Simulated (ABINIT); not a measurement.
An input for ABINIT 10.8.3 (Sr2GaSbO6 (I4/m)):

```
acell 3*1.0 Angstrom
rprim 
  -2.797294000000 2.797294000000 4.052986000000
  2.797294000000 -2.797294000000 4.052986000000
  2.797294000000 2.797294000000 -4.052986000000
ntypat 4
znucl 38 31 51 8
natom 10
typat 1 1 2 3 4 4 4 4 4 4
xred 
  0.750000000000 0.250000000000 0.500000000000
  0.250000000000 0.750000000000 0.500000000000
  0.000000000000 0.000000000000 0.000000000000
  0.500000000000 0.500000000000 0.000000000000
  0.791948000000 0.708613000000 0.500561000000
  0.291387000000 0.791948000000 0.083333333333
  0.708613000000 0.208052000000 0.916666666667
  0.208052000000 0.291387000000 0.499439000000
  0.747908000000 0.747908000000 0.000000000000
  0.252092000000 0.252092000000 0.000000000000
pp_dirpath "pseudos"
pseudos "Sr.upf, Ga.upf, Sb.upf, O.upf"
ecut 45
nspinor 2
ngkpt 2 2 2
nshiftk 1
shiftk 0 0 0
kptopt 1
chksymbreak 0
istwfk *1
occopt 1
irdwfk 1
optdriver 3
nband 224
ecuteps 3.6
inclvkb 0
awtr 1
symchi 1
indata_prefix "in"
outdata_prefix "out"
tmpdata_prefix "tmp"
```

```sh
OMP_NUM_THREADS=1 mpirun -n 16 abinit run.abi > log
```

Question: Estimate wall time and host memory on 16 MPI ranks of Arm Neoverse N1, shared host.

It took 4.6 min; on shared hardware allow 2.3 min to 9.2 min. Peak host memory was 23 GiB.

[Paths, hosts, dates, memory and timing lines, banners, echoed tables and standing remarks are left out of the program output.]

[Logs are printed without paths, hosts, clocks, repeated set-up lines and the standing remarks that a program may print on its own settings, such as how far it seeks lower states.]

[Runs of the session that timed out or met a known fault of the program may be left out.]

[Hosts, paths, dates, database ids (printed as entryN), source tags and the programs' standing remarks are cut or masked in the printed files.]

[G0W0 gaps are taken among the corrected bands and points alone; a level outside them can change the order at an edge.]

[Where the unnamed code stands beside ABINIT at settings called matched, ABINIT's density can come from a denser mesh and the files from another edition; pairs whose starting gaps differed by over 0.03 eV were left out, so agreement reads better than it is.]
